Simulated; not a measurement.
# The vacancy V_Rb in Rb2SiF6 (Fm-3m) at charge 0, part 3 of 3

Wanted: the geometry of V_Rb at charge 0 in Rb2SiF6 (Fm-3m), and the states that it brings. We take a cell of 36 host atoms with 1 Rb taken out.

Plane-wave PAW DFT, PBEsol; relaxation and single points of a defect supercell.

So far. Step 2 (Relaxation, PBEsol): After 60 cycles the residual stands at 0.31, against 0.75 at cycle 31 and a least value of 0.13. The cap of 60 cycles in the input ended the loop.

## 4. Levels and charges at this geometry

Level of this step: plane-wave PAW DFT, PBEsol; single point of a neutral defect supercell on the structure relaxed with PBEsol; PAW set soft_1.

This run also reports how far each state near the gap is spread, and the spin density at the nuclei.

The input, q0_M1.point/input.yaml:

```yaml
crystal:
  checkpoint: "../q0_M1.relax_smeared.run"
  host: checkpoint
basis:
  ecutwfc: 420
  xc_grid: 2
hamiltonian:
  xc: pbesol
  pseudopotentials: { kind: paw, paw: { folder: soft_1 }, xc_functional: pbe }
kpoints:
  mp_grid: { grid: [1, 1, 1] }
magnetization:
  spin_polarized: true
  initial_magnetization: 1
  spin_locking: { lock_magnetization: hard }
scf:
  occupations: { method: fermi_dirac, width: 0.01 }
  max_iter: 60
output:
  forces: true
  eigenvalues: true
  charged_corrections:
    epsilon: 1.95
    static_epsilon: 5.55
    defect_position: [0.75, 0.25, 0.25]
  eigenstates: { localisation: true }
  populations: true
  efg: {}
checkpoint:
  read: "../q0_M1.relax_smeared.run"
  write: "../q0_M1.point.run"
  compress: false
  write_wavefunctions: false
  write_every: 100000
```

Run with:

```bash
$ dft run input.yaml --threads 4 --pin off --max-ram 15073MiB --backend cpu --events-out ev --progress --plain --runs-dir out
```

Numbers of over 12 decimals in the logs are rounded to 6 here.

Log:

```text
[...]
crystal.checkpoint: the structure is that of <dir>, a `relax` run, at its step 5: its result, under pbesol at a charge of 0 e; 35 atoms read, 0 with a starting moment; crystal.structure_sha256 for this input is
Rb: output.efg is read without spin–orbit coupling, which moves field gradients at and beside such atoms by some per cent and up to a factor of two; PAW files take it under magnetization.noncollinear and magnetization.spin_orbit
[...]
Crystal: 35 atoms, lattice volume = 596.789 Å³
Basis set: ecut = 420 eV, 11633 PW (Γ), exchange–correlation on 120×120×120 points (8 copies of the dense FFT grid, shifted against one another)
Bands: 159, of which v1, the nominal top of the filled ones, is band 124 counted from 1 (123 counted from 0)
Symmetry: 1 space group operations
[...]
k-points: 1
[...]
Starting moments: Σ|m| = 1 μB on 35 of 35 sites; this step starts from the density that it was given
[...]
SCF iter   1: F=—  HF=-44256.602447 eV  |F-HF|=—  |Δ(HF+E_count)|=         —  Δρ=1.91e-6 (↑6.30e-7 ↓1.91e-6)  dr2=3.83e-8  dr2_m=5.45e-9  M=1.000 μB ∫|m|=1.074 μB  β_m=0.30  ethr=4.88e-11  ⟨swp⟩=3.0  Hψ=518  notcnv=0
[...]
SCF iter   3: F=-44256.602447 eV  HF=-44256.602447 eV  |F-HF|=1.94e-8  |Δ(HF+E_count)|=   2.41e-8  Δρ=1.65e-6 (↑4.77e-7 ↓1.65e-6)  dr2=2.85e-8  dr2_m=4.08e-9  M=1.000 μB ∫|m|=1.074 μB  ethr=1.55e-11  ⟨swp⟩=2.0  Hψ=664  notcnv=0
SCF 1 converged in 3 iterations: F = -44256.602447 eV  dr2 = 2.85e-8
[...]
SCF converged after 3 iterations
Magnetization: 1.0000 μB (124.0000 up, 123.0000 down)
Absolute magnetization: 1.0741 μB (∫|ρ↑−ρ↓|, with the PAW one-centre terms)
[...]
Per-site moments (μB) at R_I (Å): [(-0.000312006, 1.207945), (-0.000308239, 1.206930), (-0.000317423, 1.209182), [... 32 left out ...]
Free energy (F): -44256.602447 eV
[...]
Internal energy: -44256.577367 eV  (E = F + TS)
E sigma→0 (E₀):  -44256.589907 eV
Entropy (-TS):   -0.025080 eV (-0.717 meV/atom)
Fermi energy:    0.055609 (↑ 3.717256, ↓ 0.055609) eV
[...]
--- Forces (eV/Å), atoms counted from 1 ---
  atom   1  Rb    -0.00034292    -0.00075082    -0.00170857
  atom   2  Rb    -0.00150613     0.00063548     0.00012542
  [... 9 atoms left out ...]
  atom  12  F      0.00009223    -0.00227274     0.00071756
  [... 1 atom left out ...]
  atom  14  F     -0.00297978    -0.00326106    -0.00271502
  [... 1 atom left out ...]
  atom  16  F      0.00296619    -0.00117401     0.00149925
  [... 4 atoms left out ...]
  atom  21  F      0.00378256     0.00091053    -0.00255969
  atom  22  F     -0.00314115    -0.00077474    -0.00719264
  [... 1 atom left out ...]
  atom  24  F      0.00032307     0.00196952    -0.00142514
  [... 1 atom left out ...]
  atom  26  F     -0.00254625     0.00589087     0.00074114
  [... 3 atoms left out ...]
  atom  30  F     -0.00227747    -0.00104234    -0.00602791
  [... 3 atoms left out ...]
  atom  34  F      0.00664882    -0.00152885     0.00476901
  atom  35  F      0.00177234     0.00043234    -0.00540608
  max |Σ_I F_I| component: 8.24e-5 eV/Å
--- PAW observables at the nuclei: V_zz in 10²¹ V/m², potentials from the cell's mean, atoms counted from 1 ---
  [... 22 lines on atoms farther from the defect left out ...]
  atom  12  F  V_zz =    +9.973250   η = 0.0259   by run symmetry: allowed
            electrostatic potential = -734.177070 V   contact ρ = 3116.487416 e/Å³   contact ρ_s (e/Å³): all electrons +0.005162, valence +0.088489
  [... 2 lines on atoms farther from the defect left out ...]
  atom  14  F  V_zz =    +9.981402   η = 0.0264   by run symmetry: allowed
[...]
atom  16  F  V_zz =    +9.972577   η = 0.0269   by run symmetry: allowed
[...]
atom  21  F  V_zz =    +9.968824   η = 0.0281   by run symmetry: allowed
[...]
atom  22  F  V_zz =    +9.978129   η = 0.0257   by run symmetry: allowed
[...]
atom  24  F  V_zz =    +9.981017   η = 0.0245   by run symmetry: allowed
[...]
atom  26  F  V_zz =    +9.969046   η = 0.0282   by run symmetry: allowed
[...]
atom  30  F  V_zz =    +9.979116   η = 0.0264   by run symmetry: allowed
[...]
atom  34  F  V_zz =    +9.965621   η = 0.0273   by run symmetry: allowed
[...]
atom  35  F  V_zz =    +9.967358   η = 0.0299   by run symmetry: allowed
[...]
--- Band table (eV) ---
[...]
--- Löwdin populations: 35 sites ---
  site symbol       q [e]    m [muB]
     0     Rb      8.1063    -0.0007
     1     Rb      8.1063    -0.0007
  [... 9 atoms left out ...]
    11      F      7.4898     0.0481
  [... 1 atom left out ...]
    13      F      7.4899     0.0477
  [... 1 atom left out ...]
    15      F      7.4899     0.0481
  [... 4 atoms left out ...]
    20      F      7.4896     0.0483
    21      F      7.4900     0.0478
  [... 1 atom left out ...]
    23      F      7.4901     0.0478
  [... 1 atom left out ...]
    25      F      7.4897     0.0481
  [... 3 atoms left out ...]
    29      F      7.4900     0.0478
  [... 3 atoms left out ...]
    33      F      7.4897     0.0482
    34      F      7.4896     0.0483
  spilling = 0.006217 (of n_electrons = 247.000000)
```

It took 6.4 s on 4 threads of Arm Neoverse V2, shared host; peak memory 0.83 GiB; 23 s of CPU time.

States next to the filling edge at the first k-point, on the run's own zero (eigenstates.tsv). The participation number counts the atoms that a state is spread over, of 35; bands count from 0.

```tsv
spin	band	energy (eV)	occupation	participation	largest share on	share
down	118	0.001	1.00	24.3	F19	0.04
down	119	0.039	0.84	21.3	F19	0.07
down	120	0.039	0.84	21.3	F30	0.07
down	121	0.043	0.78	18.8	F16	0.09
down	122	0.043	0.78	21.7	F31	0.08
down	123	0.043	0.78	21.0	F35	0.09
down	124	7.483	0.00	33.8	F12	0.03
down	125	9.789	0.00	23.4	Rb6	0.09
down	126	9.790	0.00	23.4	Rb7	0.10
down	127	9.923	0.00	29.2	Rb5	0.07
down	128	10.100	0.00	18.7	F33	0.09
up	118	-0.075	1.00	24.3	F31	0.04
up	119	-0.062	1.00	21.4	F31	0.07
up	120	-0.061	1.00	21.2	F21	0.06
up	121	-0.052	1.00	16.5	F35	0.08
up	122	-0.052	1.00	16.8	F30	0.07
up	123	-0.052	1.00	16.3	F19	0.07
up	124	7.473	0.00	33.9	F12	0.03
up	125	9.777	0.00	23.5	Rb6	0.08
up	126	9.778	0.00	23.5	Rb7	0.10
up	127	9.905	0.00	29.2	Rb5	0.07
up	128	10.092	0.00	18.8	F33	0.09
```

Valence electrons by atom (Löwdin), nearest atoms first, with the excess over far atoms of the same element, which can also hold differences between inequivalent host sites (the log counts sites from 0):

```tsv
atom	distance from the centre (Å)	electrons	excess
F30	3.08	7.490	-0.022
F16	3.08	7.490	-0.022
F34	3.08	7.490	-0.022
F24	3.09	7.490	-0.021
F22	3.09	7.490	-0.022
F12	3.09	7.490	-0.022
F14	3.09	7.490	-0.022
F35	3.09	7.490	-0.022
```

The largest moments in the atoms' spheres: F31 0.04, F35 0.04, F21 0.04, F34 0.04, F12 0.04, F26 0.04 μB.

Contact couplings A = (2/3) μ0 ge μB gN μN ρs / (2S h), for each element's most abundant magnetic isotope:

```tsv
atom	isotope	distance from the centre (Å)	contact spin density (e/Å³)	A (MHz)
Si9	29Si	3.70	-0.0540	7.1
Si10	29Si	3.70	-0.0537	7.1
Si8	29Si	3.69	-0.0536	7.1
Si11	29Si	3.70	-0.0536	7.1
F34	19F	3.08	0.00525	3.3
F35	19F	3.09	0.00523	3.3
F31	19F	3.09	0.00523	3.3
F26	19F	3.09	0.00521	3.2
F16	19F	3.08	0.00521	3.2
F21	19F	3.09	0.00518	3.2
```

## 5. A series in k-mesh

q0_M1.s0/input.yaml, as its differences from q0_M1.point/input.yaml of step 4:

```diff
@@ -10,3 +10,3 @@
 kpoints:
-  mp_grid: { grid: [1, 1, 1] }
+  mp_grid: { grid: [1, 1, 1], shift: [0.25, 0.25, 0.25] }
 magnetization:
@@ -25,8 +25,5 @@
     defect_position: [0.75, 0.25, 0.25]
-  eigenstates: { localisation: true }
-  populations: true
-  efg: {}
 checkpoint:
   read: "../q0_M1.relax_smeared.run"
-  write: "../q0_M1.point.run"
+  write: "../q0_M1.s0.run"
   compress: false
```

Single points on the same structure, on Arm Neoverse V2, shared host:

```tsv
setting	threads	energy less the last (eV)	largest force (eV/Å)	SCF cycles	time	peak memory (GiB)
1x1x1 quarter point	4	0.0061	0.010	20	16 s	1.2
1x1x1 zone corner	4	0.0505	0.018	15	7.2 s	1.1
2x2x2 Gamma	4	-0.0043	0.012	15	45 s	2.5
2x2x2 shifted	4	0.0060	0.009	19	56 s	2.1
3x3x3 Gamma	4	0.0000	0.010	15	2.9 min	3.1
```

From the caveats of place-levels on the PBEsol run of this state at the zone centre alone, each cut to its opening words:

- charge 0 (1 μB): its only k-point is the zone centre, where a defect's energies can be off by tenths of an eV or more
- charge 0 (1 μB): flagged: stability check not made

## 6. Results

```
charge                                                                 : 0
total moment                                                           : 1.00 μB, locked in the input
energy gained in the first finished relaxation of this state as set up : 0.48 eV, from the randomly displaced start
largest displacement from the ideal sites                              : 0.10 Å
atoms nearest to the centre                                            : F 3.08, F 3.08, F 3.08, F 3.09, F 3.09, F 3.09, F 3.09, F 3.09, F 3.09, F 3.09, F 3.09, F 3.10 Å
states at the filling edge                                             : filled in part
largest moment in an atom's sphere                                     : 0.04 μB on F31; 11 others come within a tenth of that
```

**Reading.** At charge 0 the cell relaxes by 0.48 eV from its start (a figure that depends in part on that start) in its first finished relaxation; after the last one (PBEsol) atoms stand up to 0.10 Å from the ideal sites. place-levels (PBEsol) holds charge 0 at 1 μB, and puts (+1/0) at 0.00 eV (with band filling) and (0/−1) at 0.34 eV above the valence top, with a gap of 7.26 eV. The energy fell by 0.481 eV from the randomly displaced start; against the sites as typed, F24 ends farthest off, by 0.10 Å, once the mean shift is taken out. Under PBEsol at the zone centre alone, some levels at the filling edge are filled in part, under a smearing of 0.01 eV. Under PBEsol the spin or a carrier reads as spread out; as far as it is, those hyperfine couplings shrink as the cell grows and aren't those of a centre alone. Fixed occupations did not converge here, and a width of 0.01 eV did. Keep in mind: sampling at the zone centre alone can move energies of charged and open-shell states by tenths of an eV or more in cells of this size; the images are only 8.4 Å apart; PBEsol makes the gap too small and tends to spread out bound carriers.

[Logs are printed without paths, hosts, clocks, repeated set-up lines and the standing remarks that a program may print on its own settings, such as how far it seeks lower states.]

[Hosts, paths, dates, database ids (printed as entryN), source tags and the programs' standing remarks are cut or masked in the printed files.]

[A defect's name tells the site on which it was built; relaxed atoms can leave that site.]

[For some hosts the program warned that the k-mesh of the response run may be too coarse for force constants and the static dielectric constant; such warnings are not shown here.]
